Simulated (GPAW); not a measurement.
Consider AlHO2 (delta-AlOOH, Pmn2_1).

```
Al O H
1.0
     2.83203    0.00000    0.00000
     0.00000    4.22417    0.00000
     0.00000    0.00000    4.71247
Al O H
2 4 2
Direct
  0.50000 0.27490 0.50000
  0.00000 0.72510 0.00000
  0.50000 0.99920 0.85300
  0.00000 0.00080 0.35300
  0.50000 0.49870 0.15600
  0.00000 0.50130 0.65600
  0.50000 0.19980 0.98340
  0.00000 0.80020 0.48340
```

Absorber: atom 3, with 1 H at 1.05 Å, 2 Al at 1.96 Å and 1 Al at 2.03 Å (distorted tetrahedral, site symmetry m). Method: GPAW, LDA, full core hole (charged cell), 16-atom cell with 5.1 Å between holes, 5×5×5 k points, dipole transitions, Gaussian full width 0.9 eV up to 4 eV, rising linearly to 3.5 eV at 25 eV.

Q: Predict the near-edge structure at the O K edge.

Main maxima up to 24 eV above the zero (height): 4.0 eV (4.19), 7.1 eV (2.69) and 22.5 eV (0.60). A K edge sees empty p states on the absorber. The total-energy difference plus the lowest empty eigenvalue puts the zero at 538.25 eV. One term is added: -8.83 eV, since the hole is spin-paired here and a spin-polarised one costs that much less in the free atom (computed apart). The photon energy is then 529.42 eV. The functional and the charged cell's background leave an error in such absolute values: in the free atom LDA prices this hole 4.1 eV below PBE (computed apart), and PBE is itself good to a few eV.

The O K spectrum (energy from the lowest empty level; intensity scaled to a mean of 1 over the first 20 eV; polarised curves are means over the symmetry-equivalent atoms):

| E (eV) | isotropic | ε ∥ x | ε ∥ y | ε ∥ z |
| --- | --- | --- | --- | --- |
| -2.0 | 0.00 | 0.00 | 0.00 | 0.00 |
| -1.5 | 0.00 | 0.00 | 0.00 | 0.00 |
| -1.0 | 0.00 | 0.00 | 0.00 | 0.00 |
| -0.5 | 0.00 | 0.00 | 0.00 | 0.00 |
| 0.0 | 0.01 | 0.01 | 0.01 | 0.01 |
| 0.5 | 0.04 | 0.04 | 0.04 | 0.05 |
| 1.0 | 0.10 | 0.10 | 0.08 | 0.12 |
| 1.5 | 0.24 | 0.25 | 0.17 | 0.30 |
| 2.0 | 0.38 | 0.35 | 0.30 | 0.49 |
| 2.5 | 0.73 | 0.62 | 0.57 | 0.99 |
| 3.0 | 1.87 | 1.80 | 1.58 | 2.24 |
| 3.5 | 3.32 | 3.32 | 3.30 | 3.35 |
| 4.0 | 4.19 | 3.75 | 5.22 | 3.61 |
| 4.5 | 3.27 | 2.67 | 4.54 | 2.58 |
| 5.0 | 2.00 | 1.65 | 2.34 | 2.02 |
| 5.5 | 1.74 | 1.39 | 1.70 | 2.13 |
| 6.0 | 1.93 | 1.34 | 2.13 | 2.33 |
| 6.5 | 2.33 | 1.57 | 2.85 | 2.57 |
| 7.0 | 2.67 | 2.12 | 3.17 | 2.71 |
| 7.5 | 2.48 | 2.21 | 2.91 | 2.33 |
| 8.0 | 1.84 | 1.58 | 2.37 | 1.56 |
| 8.5 | 1.28 | 0.99 | 1.80 | 1.04 |
| 9.0 | 0.93 | 0.74 | 1.27 | 0.77 |
| 9.5 | 0.69 | 0.64 | 0.86 | 0.58 |
| 10.0 | 0.55 | 0.55 | 0.62 | 0.48 |
| 10.5 | 0.46 | 0.46 | 0.47 | 0.47 |
| 11.0 | 0.38 | 0.37 | 0.34 | 0.44 |
| 11.5 | 0.30 | 0.30 | 0.22 | 0.38 |
| 12.0 | 0.23 | 0.27 | 0.14 | 0.30 |
| 12.5 | 0.21 | 0.30 | 0.09 | 0.23 |
| 13.0 | 0.23 | 0.39 | 0.09 | 0.21 |
| 13.5 | 0.28 | 0.50 | 0.10 | 0.23 |
| 14.0 | 0.32 | 0.56 | 0.13 | 0.27 |
| 14.5 | 0.34 | 0.55 | 0.17 | 0.31 |
| 15.0 | 0.36 | 0.49 | 0.22 | 0.35 |
| 15.5 | 0.37 | 0.43 | 0.29 | 0.39 |
| 16.0 | 0.38 | 0.38 | 0.36 | 0.41 |
| 16.5 | 0.40 | 0.36 | 0.42 | 0.42 |
| 17.0 | 0.42 | 0.35 | 0.47 | 0.43 |
| 17.5 | 0.43 | 0.36 | 0.50 | 0.44 |
| 18.0 | 0.45 | 0.38 | 0.52 | 0.45 |
| 18.5 | 0.47 | 0.41 | 0.53 | 0.45 |
| 19.0 | 0.48 | 0.45 | 0.53 | 0.46 |
| 19.5 | 0.50 | 0.50 | 0.53 | 0.47 |
| 20.0 | 0.51 | 0.54 | 0.52 | 0.48 |
| 20.5 | 0.53 | 0.57 | 0.52 | 0.51 |
| 21.0 | 0.56 | 0.61 | 0.53 | 0.53 |
| 21.5 | 0.58 | 0.64 | 0.55 | 0.55 |
| 22.0 | 0.59 | 0.67 | 0.56 | 0.56 |
| 22.5 | 0.60 | 0.68 | 0.56 | 0.56 |
| 23.0 | 0.59 | 0.69 | 0.55 | 0.54 |
| 23.5 | 0.57 | 0.67 | 0.53 | 0.51 |
| 24.0 | 0.54 | 0.65 | 0.49 | 0.49 |
| 24.5 | 0.51 | 0.62 | 0.45 | 0.46 |
| 25.0 | 0.49 | 0.60 | 0.41 | 0.45 |
| 25.5 | 0.48 | 0.59 | 0.39 | 0.45 |
| 26.0 | 0.48 | 0.59 | 0.38 | 0.46 |
| 26.5 | 0.48 | 0.60 | 0.38 | 0.47 |
| 27.0 | 0.50 | 0.61 | 0.39 | 0.49 |
| 27.5 | 0.51 | 0.62 | 0.40 | 0.51 |
| 28.0 | 0.52 | 0.63 | 0.41 | 0.52 |

The crystal has 2 inequivalent O sites and not all are shown here, while a measurement adds them all. The holes are only 5.1 Å apart, so the shape is probably not converged with cell size; no larger cell was run here. The mesh is coarse (0.30 Å⁻¹ between points), so small maxima may be mesh ripples. The structure is a published determination, not relaxed.

Measured cost of the runs behind these results (GPAW, LDA, AlHO2, cutoff 500 eV), all on 2 MPI ranks of Arm Neoverse V2, shared host:

| run | atoms | k-mesh | spectrum's k-mesh | empty bands | core hole | wall time |
| --- | --- | --- | --- | --- | --- | --- |
| SCF | 8 | 9×6×5 | – | – | – | 23 s |
| core-level spectrum | 16 | 4×4×4 | 5×5×5 | 70 | FCH | 4.4 min |

[Banner, clock and machine lines of the logs are left out without a mark of their own.]

[Logs are printed without paths, hosts, clocks, repeated set-up lines and the standing remarks that a program may print on its own settings, such as how far it seeks lower states.]

[Hosts, paths, dates, database ids (printed as entryN), source tags and the programs' standing remarks are cut or masked in the printed files.]

[Lists of maxima count a maximum above −3 eV only where it reaches 4 % of the highest in the window and stands out from its surroundings by 2 % of it (1.5 % where it reaches 55 %); shoulders and weaker maxima are passed over, and of the rest the first, up to two pre-edge ones and the few strongest are named.]
